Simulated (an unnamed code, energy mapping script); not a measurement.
# EuZn2As2: J from the energies of magnetic orders, part 2 of 2

Wanted: the magnetic order of EuZn2As2, its couplings and an estimate of its ordering temperature, by PBEsol+U (6 eV).

PBEsol with U = 6 eV on Eu f, ortho-atomic projectors; plane waves, U on orthogonalised atomic orbitals unless named otherwise, collinear spin, no spin–orbit coupling.

So far. Step 8 (Run 7 (parallel; cell D, 10 atoms)): The run ends ferromagnetic. For each magnetic atom its energy differs from the parallel run of the first cell by -0.13 meV, an error that one common reference would have brought in. Step 9 (Compensated +− start in cell D (10 atoms)): The run ends antiferromagnetic, 0.60 meV a magnetic atom below the parallel order of its cell (energies taken at zero occupation width, not the printed F).

### 10. Run 9 (parallel; cell E, 15 atoms)

Input file input.yaml:

```yaml
crystal:
  lattice:
    - [4.207007071, 0.0, 0.0]
    - [-2.103503536, 3.643374997, 0.0]
    - [0.0, 0.0, 21.262792359]
  atoms:
    - { symbol: Eu, position: [0.0, 0.0, 0.0], spin: 7.0 }
    - { symbol: Eu, position: [0.0, 0.0, 0.333333333], spin: 7.0 }
    - { symbol: Eu, position: [0.0, 0.0, 0.666666667], spin: 7.0 }
    - { symbol: Zn, position: [0.666666667, 0.333333333, 0.122502243] }
    - { symbol: Zn, position: [0.666666667, 0.333333333, 0.455835577] }
    - { symbol: Zn, position: [0.666666667, 0.333333333, 0.78916891] }
    - { symbol: Zn, position: [0.333333333, 0.666666667, 0.21083109] }
    - { symbol: Zn, position: [0.333333333, 0.666666667, 0.544164423] }
    - { symbol: Zn, position: [0.333333333, 0.666666667, 0.877497757] }
    - { symbol: As, position: [0.666666667, 0.333333333, 0.244351043] }
    - { symbol: As, position: [0.666666667, 0.333333333, 0.577684377] }
    - { symbol: As, position: [0.666666667, 0.333333333, 0.91101771] }
    - { symbol: As, position: [0.333333333, 0.666666667, 0.08898229] }
    - { symbol: As, position: [0.333333333, 0.666666667, 0.422315623] }
    - { symbol: As, position: [0.333333333, 0.666666667, 0.755648957] }
magnetization:
  spin_polarized: true
kpoints:
  mp_grid: { grid: [12, 12, 2] }
hamiltonian:
  xc: pbesol
  hubbard:
    sites:
      - { species: Eu, l: f, u_eff: 6.0 }
      - { site: 0, l: f, u_eff: 6.0, starting_ns: [{ spin: up, occupation_matrix: eu1_major }, { spin: down, occupation_matrix: eu1_minor }] }
      - { site: 1, l: f, u_eff: 6.0, starting_ns: [{ spin: up, occupation_matrix: eu1_major }, { spin: down, occupation_matrix: eu1_minor }] }
      - { site: 2, l: f, u_eff: 6.0, starting_ns: [{ spin: up, occupation_matrix: eu1_major }, { spin: down, occupation_matrix: eu1_minor }] }
    projectors: ortho-atomic
    occupation_matrices:
      eu1_major:
        matrix:
          - [0.995, 0.0, 0.0, 0.0, 0.0, 0.0, 0.001]
          - [0.0, 0.992, 0.0, 0.0, -0.002, 0.0, 0.0]
          - [0.0, 0.0, 0.992, -0.002, 0.0, 0.0, 0.0]
          - [0.0, 0.0, -0.002, 0.992, 0.0, 0.0, 0.0]
          - [0.0, -0.002, 0.0, 0.0, 0.992, 0.0, 0.0]
          - [0.0, 0.0, 0.0, 0.0, 0.0, 0.995, 0.0]
          - [0.001, 0.0, 0.0, 0.0, 0.0, 0.0, 0.992]
      eu1_minor:
        matrix:
          - [0.002, 0.0, 0.0, 0.0, 0.0, 0.0, -0.001]
          - [0.0, 0.001, 0.0, 0.0, 0.0, 0.0, 0.0]
          - [0.0, 0.0, 0.001, 0.0, 0.0, 0.0, 0.0]
          - [0.0, 0.0, 0.0, 0.003, 0.0, 0.0, 0.0]
          - [0.0, 0.0, 0.0, 0.0, 0.003, 0.0, 0.0]
          - [0.0, 0.0, 0.0, 0.0, 0.0, 0.001, 0.0]
          - [-0.001, 0.0, 0.0, 0.0, 0.0, 0.0, 0.002]
scf:
  occupations: { method: fermi_dirac, width: 0.1 }
output:
  eigenvalues: true
```

Run with:

```console
$ dft run input.yaml --threads 8 --pin off --max-ram 61440MiB --backend cuda --events-out ev --progress --plain --runs-dir out --max-vram 78GiB
```

Elapsed: 6.5 s, on 1 × NVIDIA GB200 with 8 threads of Arm Neoverse V2, shared host; peak memory 1.7 GiB.

The run ends ferromagnetic. For each magnetic atom its energy differs from the parallel run of the first cell by -0.13 meV, an error that one common reference would have brought in.

### 11. Order 10: uncompensated ++−, cell E of 15 atoms

This order reverses 0 of the 6 neighbours at 4.21 Å, 1.33 of the 2 neighbours at 7.09 Å and 0 of the 6 neighbours at 7.29 Å, counted for an average magnetic atom.

Edit input.yaml of step 10 so:

```diff
@@ -8,3 +8,3 @@
     - { symbol: Eu, position: [0.0, 0.0, 0.333333333], spin: 7.0 }
-    - { symbol: Eu, position: [0.0, 0.0, 0.666666667], spin: 7.0 }
+    - { symbol: Eu, position: [0.0, 0.0, 0.666666667], spin: -7.0 }
     - { symbol: Zn, position: [0.666666667, 0.333333333, 0.122502243] }
@@ -32,3 +32,3 @@
       - { site: 1, l: f, u_eff: 6.0, starting_ns: [{ spin: up, occupation_matrix: eu1_major }, { spin: down, occupation_matrix: eu1_minor }] }
-      - { site: 2, l: f, u_eff: 6.0, starting_ns: [{ spin: up, occupation_matrix: eu1_major }, { spin: down, occupation_matrix: eu1_minor }] }
+      - { site: 2, l: f, u_eff: 6.0, starting_ns: [{ spin: up, occupation_matrix: eu1_minor }, { spin: down, occupation_matrix: eu1_major }] }
     projectors: ortho-atomic
```

Elapsed: 4.3 s, on 1 × NVIDIA GB200 with 8 threads; peak memory 1.7 GiB.

The run ends ferrimagnetic, 0.40 meV a magnetic atom below the parallel order of its cell (energies taken at zero occupation width, not the printed F).

### 12. From energies to couplings

Each energy difference is a sum of couplings weighted by the pairs that the order reverses. A few near shells are fitted to the differences by least squares. Energies are those extrapolated to zero occupation width, not the free energies F.

The orders side by side; each is measured from the parallel order in the same cell and on the same mesh:

| order | atoms | energy (meV a magnetic atom) | moments (μB) | moments kept as typed | opposed neighbours at 4.21, 7.09, 7.29 Å |
| --- | --- | --- | --- | --- | --- |
| parallel in cell A | 10 | 0.00 | 6.89 | yes | 0, 0, 0 |
| compensated +− in cell A | 10 | 3.84 | 6.89 | yes | 4, 0, 4 |
| parallel in cell B | 10 | 0.00 | 6.89 | yes | 0, 0, 0 |
| compensated +− in cell B | 10 | 4.33 | 6.89 | yes | 4, 2, 4 |
| parallel in cell C | 15 | 0.00 | 6.89 | yes | 0, 0, 0 |
| uncompensated ++− in cell C | 15 | 4.73 | 6.89 | yes | 4, 0, 0 |
| parallel in cell D | 10 | 0.00 | 6.89 | yes | 0, 0, 0 |
| compensated +− in cell D | 10 | -0.60 | 6.90 | yes | 0, 2, 0 |
| parallel in cell E | 15 | 0.00 | 6.89 | yes | 0, 0, 0 |
| uncompensated ++− in cell E | 15 | -0.40 | 6.89 | yes | 0, 1.33, 0 |

The Heisenberg fit (each pair counts twice, positive J is ferromagnetic):

| pair | distance (Å) | neighbours | J (meV) |
| --- | --- | --- | --- |
| Eu–Eu | 4.21 | 6 | 0.659 |
| Eu–Eu | 7.09 | 2 | 0.0543 |
| Eu–Eu | 7.29 | 6 | -0.111 |
| Eu–Eu | 8.24 | 12 | -0.0339 |

These orders cannot tell some unfitted shells from fitted ones: the value at 4.21 Å holds J(4.21) + J(8.41) and the value at 7.29 Å holds J(7.29) − J(8.41); other unfitted shells add to the values wholly or in part. No temperature is drawn.

The script's first fit left out a shell that the energies need; these couplings were computed anew from the same energies.

Limits of this fit: some orders are gapless and others have a gap.

### 13. Results

- lowest order tried: compensated +− in cell D
- largest fitted value (a combination of shells), Eu–Eu at 4.21 Å: 0.659 meV

What this shows: Of the orders tried, EuZn2As2 prefers the order “compensated +− in cell D” under PBEsol+U (6 eV), with 0 of 6 neighbours at 4.21 Å, 2 of 2 neighbours at 7.09 Å and 0 of 6 neighbours at 7.29 Å opposed. The margin is only 0.60 meV a magnetic atom, within reach of the numerical errors of such runs. The next opposed order lies only 0.20 meV higher, so the two are not resolved. The largest fitted value is 0.66 meV, at 4.21 Å. It is a combination of shells that these orders cannot split, so neither its size nor its sign can be laid on that pair alone. The orders also reverse pairs at 8.41 Å, which are not fitted, so the fitted values hold their part too. The 5 differences hold only 4 independent equations for a pair model, so the fit of 4 couplings has none to spare and its small miss tests the pair form alone. Moments change by under 0.1 % against the parallel run of the same cell, so their size stays put. With a near shell that the orders cannot separate, no temperature is given. The fit is in doubt: some orders are gapless and others have a gap. The couplings are then rough, the small ones most of all.

[Logs and program files are shortened in this print: banners, set-up blocks, solver, clock and traceback lines can be left out without a mark of their own.]

[Logs are printed without paths, hosts, clocks, repeated set-up lines and the standing remarks that a program may print on its own settings, such as how far it seeks lower states.]

[Hosts, paths, dates, database ids (printed as entryN), source tags and the programs' standing remarks are cut or masked in the printed files.]

[Where a cell is said to come from a database of computed structures, the database is the Materials Project.]
